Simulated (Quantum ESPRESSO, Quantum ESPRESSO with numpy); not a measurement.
# Strain and the band edges of Li2O, part 2 of 2

Aim: how do the band edges of Li2O move and split under small strains?

Quantum ESPRESSO 7.5; DFT PBE, scalar-relativistic, plane waves, PseudoDojo norm-conserving pseudopotentials, table sr-pbe-0.4.1-standard.

So far. Step 6 (Ground state of the strained cell: uniform, -1 %): The run ends at a pressure of 3.26 GPa. Step 8 (Ground state of the strained cell: along z, +1 %): The run ends at a pressure of -0.18 GPa.

## Step 10: Ground state of the strained cell: along z, -1 %

The same strain reversed: the difference of the two runs gives the linear term.

The cell differs from the one that the last finished run ended in (a 3.276 → 3.244 Å, b 3.276 → 3.244 Å, α 60.2 → 59.8°, β 60.2 → 59.8°, γ 59.7 → 60.3°).

scf.in reads:

```
&control
   calculation = 'scf'
   prefix = 'x'
   outdir = './tmp'
   pseudo_dir = './pseudo'
   tprnfor = .true.
   tstress = .true.
/
&system
   ibrav = 0
   nat = 3
   ntyp = 2
   ecutwfc = 84.0
   occupations = 'fixed'
   nbnd = 8
/
&electrons
   conv_thr = 1.0d-10
   mixing_beta = 0.7
   electron_maxstep = 100
/
ATOMIC_SPECIES
 Li      6.9400  Li.upf
 O      15.9990  O.upf
CELL_PARAMETERS angstrom
     0.000000000    2.305000000    2.281950000
     2.305000000    0.000000000    2.281950000
     2.305000000    2.305000000    0.000000000
ATOMIC_POSITIONS crystal
 Li     0.250000000   0.250000000   0.250000000
 Li     0.750000000   0.750000000   0.750000000
 O      0.000000000   0.000000000   0.000000000
K_POINTS automatic
 8 8 8 0 0 0
```

On the command line:

```
$ OMP_NUM_THREADS=1 mpirun -n 4 pw.x -nk 4 -in scf.in > scf.out
```

Output:

```text
[banner, memory and clock lines left out]
Program PWSCF v.7.5

     Message from routine setup:
     using ibrav=0 with symmetry is DISCOURAGED, use correct ibrav instead

     G-vector sticks info

     bravais-lattice index     =            0
     lattice parameter (alat)  =       6.1293  a.u.
     unit-cell volume          =     163.6344 (a.u.)^3
     number of atoms/cell      =            3
     number of atomic types    =            2
     number of electrons       =        12.00
[...]
atom    3 type  2   force =     0.00000000   -0.00000000   -0.00000000

     Total force =     0.000000     Total SCF correction =     0.000000

     Computing stress (Cartesian axis) and pressure

          total   stress  (Ry/bohr**3)                   (kbar)     P=       14.68
   0.00005725   0.00000000  -0.00000000            8.42        0.00       -0.00
   0.00000000   0.00005725   0.00000000            0.00        8.42        0.00
   0.00000000  -0.00000000   0.00018488            0.00       -0.00       27.20

     XML data file, charge density, pseudopotentials, collected wavefunctions
[key lines of the parts left out:]
!    total energy              =     -62.13883465 Ry
convergence has been achieved in  10 iterations
```

Elapsed: 3.1 s, on 4 MPI ranks of Intel Xeon 6975P-C (Granite Rapids), shared host; peak memory 0.41 GiB; 12 s of CPU time.

The run ends at a pressure of 1.47 GPa.

## Step 11: Strained cell: along z, -1 %

bands.in reads:

```
&control
  verbosity = 'high'
   calculation = 'bands'
   prefix = 'x'
   outdir = './tmp'
   pseudo_dir = './pseudo'
/
&system
  nbnd = 14
   ibrav = 0
   nat = 3
   ntyp = 2
   ecutwfc = 84.0
   occupations = 'fixed'
/
&electrons
  diago_full_acc = .true.
  diago_thr_init = 1.0d-9
   conv_thr = 1.0d-10
   mixing_beta = 0.7
   electron_maxstep = 100
/
ATOMIC_SPECIES
 Li      6.9400  Li.upf
 O      15.9990  O.upf
CELL_PARAMETERS angstrom
     0.000000000    2.305000000    2.281950000
     2.305000000    0.000000000    2.281950000
     2.305000000    2.305000000    0.000000000
ATOMIC_POSITIONS crystal
 Li     0.250000000   0.250000000   0.250000000
 Li     0.750000000   0.750000000   0.750000000
 O      0.000000000   0.000000000   0.000000000
K_POINTS crystal
 5
   0.000000000  0.500000000  0.500000000 1
   0.500000000  0.000000000  0.500000000 1
   0.500000000  0.500000000  0.000000000 1
   0.000000000  0.000000000  0.000000000 1
   0.000000000  0.000000000  0.000000000 1
```

On the command line:

```
$ OMP_NUM_THREADS=1 mpirun -n 4 pw.x -nk 4 -in bands.in > bands.out
```

Output:

```text
[banner, memory and clock lines left out]
Program PWSCF v.7.5

     Atomic positions and unit cell read from directory:
     ./tmp/x.save/

     Message from routine setup:
     using ibrav=0 with symmetry is DISCOURAGED, use correct ibrav instead

     G-vector sticks info

     bravais-lattice index     =            0
     lattice parameter (alat)  =       6.1293  a.u.
     unit-cell volume          =     163.6344 (a.u.)^3
     number of atoms/cell      =            3
     number of atomic types    =            2
     number of electrons       =        12.00
[...]
k = 0.0000 0.0000 0.7107 (  2116 PWs)   bands (ev):

   -39.8618 -39.7615 -12.2269   1.3247   1.4730   1.4730   7.9292  16.5791
    16.5791  17.9565  18.8363  23.0734  26.5424  26.5424

          k = 0.0000 0.0000 0.0000 (  2101 PWs)   bands (ev):

   -40.0047 -39.6577 -12.5051   2.9006   2.9006   2.9309   8.3119  14.9059
    15.0006  15.0006  22.0048  22.0048  22.3494  24.3174

     [... levels at further points cut ...]
          k = 0.0000 0.0000 0.0000 (  2101 PWs)   bands (ev):

   -40.0047 -39.6577 -12.5051   2.9006   2.9006   2.9309   8.3119  14.9059
    15.0006  15.0006  22.0048  22.0048  22.3494  24.3174

     XML data file, pseudopotentials, collected wavefunctions
```

The job ended after 1.3 s (4 MPI ranks; peak memory 0.41 GiB).

From the highest filled level of the list; bands 1 to 6 are filled. Levels at the listed points:

```csv
k1,k2,k3,band 4 (eV),band 5 (eV),band 6 (eV),band 7 (eV),band 8 (eV),band 9 (eV)
0,0.5,0.5,-1.635,-1.406,-1.402,5.029,13.58,13.8
0.5,0,0.5,-1.635,-1.406,-1.402,5.029,13.58,13.8
0.5,0.5,0,-1.606,-1.458,-1.458,4.998,13.65,13.65
0,0,0,-0.0303,-0.0303,0,5.381,11.97,12.07
0,0,0,-0.0303,-0.0303,0,5.381,11.97,12.07
```

## Step 12: Ground state of the strained cell: shear along [111], +1 %

A shear along [111] gives the trigonal potential and C44.

The cell differs from the one that the last finished run ended in (a 3.244 → 3.293 Å, b 3.244 → 3.293 Å, c 3.260 → 3.293 Å, α 59.8 → 58.7°, β 59.8 → 58.7°, γ 60.3 → 58.7°).

relax.in reads:

```
&control
   calculation = 'relax'
   prefix = 'x'
   outdir = './tmp'
   pseudo_dir = './pseudo'
   tprnfor = .true.
   tstress = .true.
   forc_conv_thr = 1.5d-04
   etot_conv_thr = 1.0d-06
   nstep = 40
/
&system
   ibrav = 0
   nat = 3
   ntyp = 2
   ecutwfc = 84.0
   occupations = 'fixed'
   nbnd = 8
/
&electrons
   conv_thr = 1.0d-10
   mixing_beta = 0.7
   electron_maxstep = 100
/
&ions
/
ATOMIC_SPECIES
 Li      6.9400  Li.upf
 O      15.9990  O.upf
CELL_PARAMETERS angstrom
     0.046100000    2.328050000    2.328050000
     2.328050000    0.046100000    2.328050000
     2.328050000    2.328050000    0.046100000
ATOMIC_POSITIONS crystal
 Li     0.250000000   0.250000000   0.250000000
 Li     0.750000000   0.750000000   0.750000000
 O      0.000000000   0.000000000   0.000000000
K_POINTS automatic
 8 8 8 0 0 0
```

On the command line:

```
$ OMP_NUM_THREADS=1 mpirun -n 4 pw.x -nk 4 -in relax.in > relax.out
```

Output:

```text
[banner, memory and clock lines left out]
Program PWSCF v.7.5

     Message from routine setup:
     using ibrav=0 with symmetry is DISCOURAGED, use correct ibrav instead

     G-vector sticks info

     bravais-lattice index     =            0
     lattice parameter (alat)  =       6.2223  a.u.
     unit-cell volume          =     165.2380 (a.u.)^3
     number of atoms/cell      =            3
     number of atomic types    =            2
     number of electrons       =        12.00
[...]
bfgs converged in   1 scf cycles and   0 bfgs steps
     (criteria: energy <  1.0E-06 Ry, force <  1.5E-04 Ry/Bohr)

     End of BFGS Geometry Optimization

     Final energy             =     -62.1386512534 Ry
Begin final coordinates

ATOMIC_POSITIONS (crystal)
Li               0.2500000000        0.2500000000        0.2500000000
Li               0.7500000000        0.7500000000        0.7500000000
O                0.0000000000        0.0000000000        0.0000000000
End final coordinates

     XML data file, charge density, pseudopotentials, collected wavefunctions
[key lines of the parts left out:]
!    total energy              =     -62.13865125 Ry
convergence has been achieved in  11 iterations
```

Elapsed: 4.3 s, on 4 MPI ranks; peak memory 0.41 GiB; 16 s of CPU time.

## Step 13: Strained cell: shear along [111], +1 %

bands.in: that of step 11 with these lines changed.

```diff
@@ -26,5 +26,5 @@
 CELL_PARAMETERS angstrom
-     0.000000000    2.305000000    2.281950000
-     2.305000000    0.000000000    2.281950000
-     2.305000000    2.305000000    0.000000000
+     0.046100000    2.328050000    2.328050000
+     2.328050000    0.046100000    2.328050000
+     2.328050000    2.328050000    0.046100000
 ATOMIC_POSITIONS crystal
```

On the command line:

```
$ OMP_NUM_THREADS=1 mpirun -n 4 pw.x -nk 4 -in bands.in > bands.out
```

Output:

```text
[banner, memory and clock lines left out]
Program PWSCF v.7.5

     Atomic positions and unit cell read from directory:
     ./tmp/x.save/

     Message from routine setup:
     using ibrav=0 with symmetry is DISCOURAGED, use correct ibrav instead

     G-vector sticks info

     bravais-lattice index     =            0
     lattice parameter (alat)  =       6.2223  a.u.
     unit-cell volume          =     165.2380 (a.u.)^3
     number of atoms/cell      =            3
     number of atomic types    =            2
     number of electrons       =        12.00
[...]
k =-0.0071-0.0071 0.7144 (  2150 PWs)   bands (ev):

   -39.9552 -39.8459 -12.2891   1.2356   1.4010   1.5317   7.8635  16.2761
    16.6009  17.6639  18.7041  22.8699  26.2606  26.5399

          k = 0.0000 0.0000 0.0000 (  2139 PWs)   bands (ev):

   -40.0870 -39.7513 -12.5560   2.7962   2.8709   2.8709   8.1551  14.4511
    15.0641  15.0641  21.8374  22.0129  22.0129  24.3181

     [... levels at further points cut ...]
          k = 0.0000 0.0000 0.0000 (  2139 PWs)   bands (ev):

   -40.0870 -39.7513 -12.5560   2.7962   2.8709   2.8709   8.1551  14.4511
    15.0641  15.0641  21.8374  22.0129  22.0129  24.3181

     XML data file, pseudopotentials, collected wavefunctions
```

The job ended after 1.4 s (4 MPI ranks; peak memory 0.41 GiB; 4.8 s of CPU time).

From the highest filled level of the list; bands 1 to 6 are filled. Levels at the listed points:

```csv
k1,k2,k3,band 4 (eV),band 5 (eV),band 6 (eV),band 7 (eV),band 8 (eV),band 9 (eV)
0,0.5,0.5,-1.635,-1.47,-1.339,4.993,13.41,13.73
0.5,0,0.5,-1.635,-1.47,-1.339,4.993,13.41,13.73
0.5,0.5,0,-1.635,-1.47,-1.339,4.993,13.41,13.73
0,0,0,-0.0748,0,0,5.284,11.58,12.19
0,0,0,-0.0748,0,0,5.284,11.58,12.19
```

## Step 14: Ground state of the strained cell: shear along [111], -1 %

The opposite sign, so that central differences cancel the even orders.

The cell differs from the one that the last finished run ended in (a 3.293 → 3.227 Å, b 3.293 → 3.227 Å, c 3.293 → 3.227 Å, α 58.7 → 61.3°, β 58.7 → 61.3°, γ 58.7 → 61.3°).

relax.in: that of step 12 with these lines changed.

```diff
@@ -30,5 +30,5 @@
 CELL_PARAMETERS angstrom
-     0.046100000    2.328050000    2.328050000
-     2.328050000    0.046100000    2.328050000
-     2.328050000    2.328050000    0.046100000
+    -0.046100000    2.281950000    2.281950000
+     2.281950000   -0.046100000    2.281950000
+     2.281950000    2.281950000   -0.046100000
 ATOMIC_POSITIONS crystal
```

On the command line:

```
$ OMP_NUM_THREADS=1 mpirun -n 4 pw.x -nk 4 -in relax.in > relax.out
```

Output:

```text
[banner, memory and clock lines left out]
Program PWSCF v.7.5

     Message from routine setup:
     using ibrav=0 with symmetry is DISCOURAGED, use correct ibrav instead

     G-vector sticks info

     bravais-lattice index     =            0
     lattice parameter (alat)  =       6.0991  a.u.
     unit-cell volume          =     165.2373 (a.u.)^3
     number of atoms/cell      =            3
     number of atomic types    =            2
     number of electrons       =        12.00
[...]
bfgs converged in   5 scf cycles and   4 bfgs steps
     (criteria: energy <  1.0E-06 Ry, force <  1.5E-04 Ry/Bohr)

     End of BFGS Geometry Optimization

     Final energy             =     -62.1386274006 Ry

     File ./tmp/x.bfgs deleted, as requested
Begin final coordinates

ATOMIC_POSITIONS (crystal)
[...]
Li               0.7497264732        0.7497264732        0.7497264732
O               -0.0000000000        0.0000000000        0.0000000000
End final coordinates

     XML data file, charge density, pseudopotentials, collected wavefunctions
[key lines of the parts left out:]
!    total energy              =     -62.13862740 Ry
convergence has been achieved in   6 iterations
```

It took 8.5 s on 4 MPI ranks; peak memory 0.41 GiB.

## Step 15: Strained cell: shear along [111], -1 %

bands.in: that of step 13 with these lines changed.

```diff
@@ -26,8 +26,8 @@
 CELL_PARAMETERS angstrom
-     0.046100000    2.328050000    2.328050000
-     2.328050000    0.046100000    2.328050000
-     2.328050000    2.328050000    0.046100000
+    -0.046100000    2.281950000    2.281950000
+     2.281950000   -0.046100000    2.281950000
+     2.281950000    2.281950000   -0.046100000
 ATOMIC_POSITIONS crystal
- Li     0.250000000   0.250000000   0.250000000
- Li     0.750000000   0.750000000   0.750000000
+ Li     0.250273527   0.250273527   0.250273527
+ Li     0.749726473   0.749726473   0.749726473
  O      0.000000000   0.000000000   0.000000000
```

On the command line:

```
$ OMP_NUM_THREADS=1 mpirun -n 4 pw.x -nk 4 -in bands.in > bands.out
```

Output:

```text
[banner, memory and clock lines left out]
Program PWSCF v.7.5

     Atomic positions and unit cell read from directory:
     ./tmp/x.save/

     Message from routine setup:
     using ibrav=0 with symmetry is DISCOURAGED, use correct ibrav instead

     G-vector sticks info

     bravais-lattice index     =            0
     lattice parameter (alat)  =       6.0991  a.u.
     unit-cell volume          =     165.2373 (a.u.)^3
     number of atoms/cell      =            3
     number of atomic types    =            2
     number of electrons       =        12.00
[...]
k = 0.0071 0.0071 0.7002 (  2154 PWs)   bands (ev):

   -39.9555 -39.8463 -12.2888   1.2416   1.3854   1.5419   7.8634  16.2982
    16.5754  17.6677  18.7039  22.8632  26.3605  26.4418

          k = 0.0000 0.0000 0.0000 (  2121 PWs)   bands (ev):

   -40.0873 -39.7516 -12.5558   2.8220   2.8220   2.8949   8.1573  14.6361
    14.6361  15.3048  21.9051  21.9051  22.0548  24.3185

     [... levels at further points cut ...]
          k = 0.0000 0.0000 0.0000 (  2121 PWs)   bands (ev):

   -40.0873 -39.7516 -12.5558   2.8220   2.8220   2.8949   8.1573  14.6361
    14.6361  15.3048  21.9051  21.9051  22.0548  24.3185

     XML data file, pseudopotentials, collected wavefunctions
```

Elapsed: 1.3 s, on 4 MPI ranks; peak memory 0.41 GiB; 4.5 s of CPU time.

From the highest filled level of the list; bands 1 to 6 are filled. Levels at the listed points:

```csv
k1,k2,k3,band 4 (eV),band 5 (eV),band 6 (eV),band 7 (eV),band 8 (eV),band 9 (eV)
0,0.5,0.5,-1.653,-1.51,-1.353,4.968,13.4,13.68
0.5,0,0.5,-1.653,-1.51,-1.353,4.968,13.4,13.68
0.5,0.5,0,-1.653,-1.51,-1.353,4.968,13.4,13.68
0,0,0,-0.0729,-0.0729,0,5.262,11.74,11.74
0,0,0,-0.0729,-0.0729,0,5.262,11.74,11.74
```

## Step 16: Deformation potentials

Levels of different cells share no zero. Differences between bands need none; single edges are taken against the potential at the nuclei and a deep semicore band.

This step: DFT PBE, scalar-relativistic, plane waves, PseudoDojo norm-conserving pseudopotentials, table sr-pbe-0.4.1-standard (Quantum ESPRESSO with numpy post-processing).

This step gave:

```
bulk modulus                            : 82.5 GPa
conduction volume potential             : 0.346 eV, from the deepest semicore band
valence volume potential                : 2.356 eV, from the deepest semicore band
C11                                     : 206.6 GPa
C12                                     : 20.2 GPa
C44                                     : 57 GPa
shear deformation potential b           : -1.018 eV (Bir-Pikus, valence band at Γ)
shear deformation potential d           : -1.421 eV (Bir-Pikus, valence band at Γ)
Ξu of the X valleys                     : 3.04 eV, Herring-Vogt Xi_u of that conduction valley
effective acoustic potentials           : 2, 3.26 eV, electrons and holes, as the scattering model takes them: the volume part, with a shear part where a uniaxial potential or b and d were obtained; below cubic symmetry the r.m.s. over the strain directions that were run, each counted once
volume deformation potential of the gap : -2.01 eV, dE_gap/dlnV
pressure coefficient of the gap         : 24.4 meV/GPa
```

Central differences at +-0.01; hydro per unit volume strain; trig: xy = yz = xz; mean over a degenerate set; potential at the nuclei: smooth potential under a Gaussian of 0.2 Å, mean over atoms; neither reference gives absolute potentials. Deformation, by row:

```csv
strain,band,point,kx (Å⁻¹),ky (Å⁻¹),kz (Å⁻¹),"dE/d(strain), from the electrostatic potential at the nuclei (eV)",the same from the deepest semicore band (eV),lowest branch less the mean (eV),highest branch less the mean (eV)
hydro,conduction,X,-1.363,0,0,0.177,0.346,-,-
hydro,conduction,Γ,0,0,0,-5.252,-5.083,-,-
hydro,valence,Γ,0,0,0,2.187,2.356,0,0
zz,conduction,X,-1.363,0,0,-0.84,-0.67,-,-
zz,conduction,X,0,0,-1.363,2.2,2.37,-,-
zz,conduction,Γ,0,0,0,-5.254,-5.084,-,-
zz,valence,Γ,0,0,0,2.186,2.356,-2.036,1.018
trig,conduction,X,-1.363,0,0,-0.005,-0.01,-,-
trig,conduction,Γ,0,0,0,-0.121,-0.126,-,-
trig,valence,Γ,0,0,0,-0.025,-0.029,-4.923,2.462
```

One per cent more volume, by uniform scaling, moves the gap of 5.02 eV by -20 meV.

## Step 17: Summary of results

```yaml
bulk_modulus: 82.5 GPa
conduction_volume_potential: 0.346 eV, from the deepest semicore band
valence_volume_potential: 2.356 eV, from the deepest semicore band
c11: 206.6 GPa
c12: 20.2 GPa
c44: 57 GPa
shear_deformation_potential_b: -1.018 eV (Bir-Pikus, valence band at Γ)
shear_deformation_potential_d: -1.421 eV (Bir-Pikus, valence band at Γ)
u_of_the_x_valleys: 3.04 eV, Herring-Vogt Xi_u of that conduction valley
effective_acoustic_potentials: 2, 3.26 eV, electrons and holes, as the scattering model takes them: the volume part, with a shear part where a uniaxial potential or b and d were obtained; below cubic symmetry the r.m.s. over the strain directions that were run, each counted once
volume_deformation_potential_of_the_gap: -2.01 eV, dE_gap/dlnV
pressure_coefficient_of_the_gap: 24.4 meV/GPa
```

The gap changes by -2.01 eV per unit of uniform volume strain, and by 24 meV per GPa of hydrostatic pressure. Uniform shrinking of the cell opens the gap. A stretch along a cube axis splits the equivalent conduction valleys, which repopulates them and changes the conductivity mass. Differences between bands need no reference. Shifts of a single edge depend on the reference, and neither one used here is absolute. Without spin–orbit coupling the valence top is threefold; the coupling would split off one band and change the heavy-hole masses.

[Launcher and loader lines and one remark on files are left out of these logs.]

[Logs are printed without paths, hosts, clocks, repeated set-up lines and the standing remarks that a program may print on its own settings, such as how far it seeks lower states.]

[Hosts, paths, dates, database ids (printed as entryN), source tags and the programs' standing remarks are cut or masked in the printed files.]
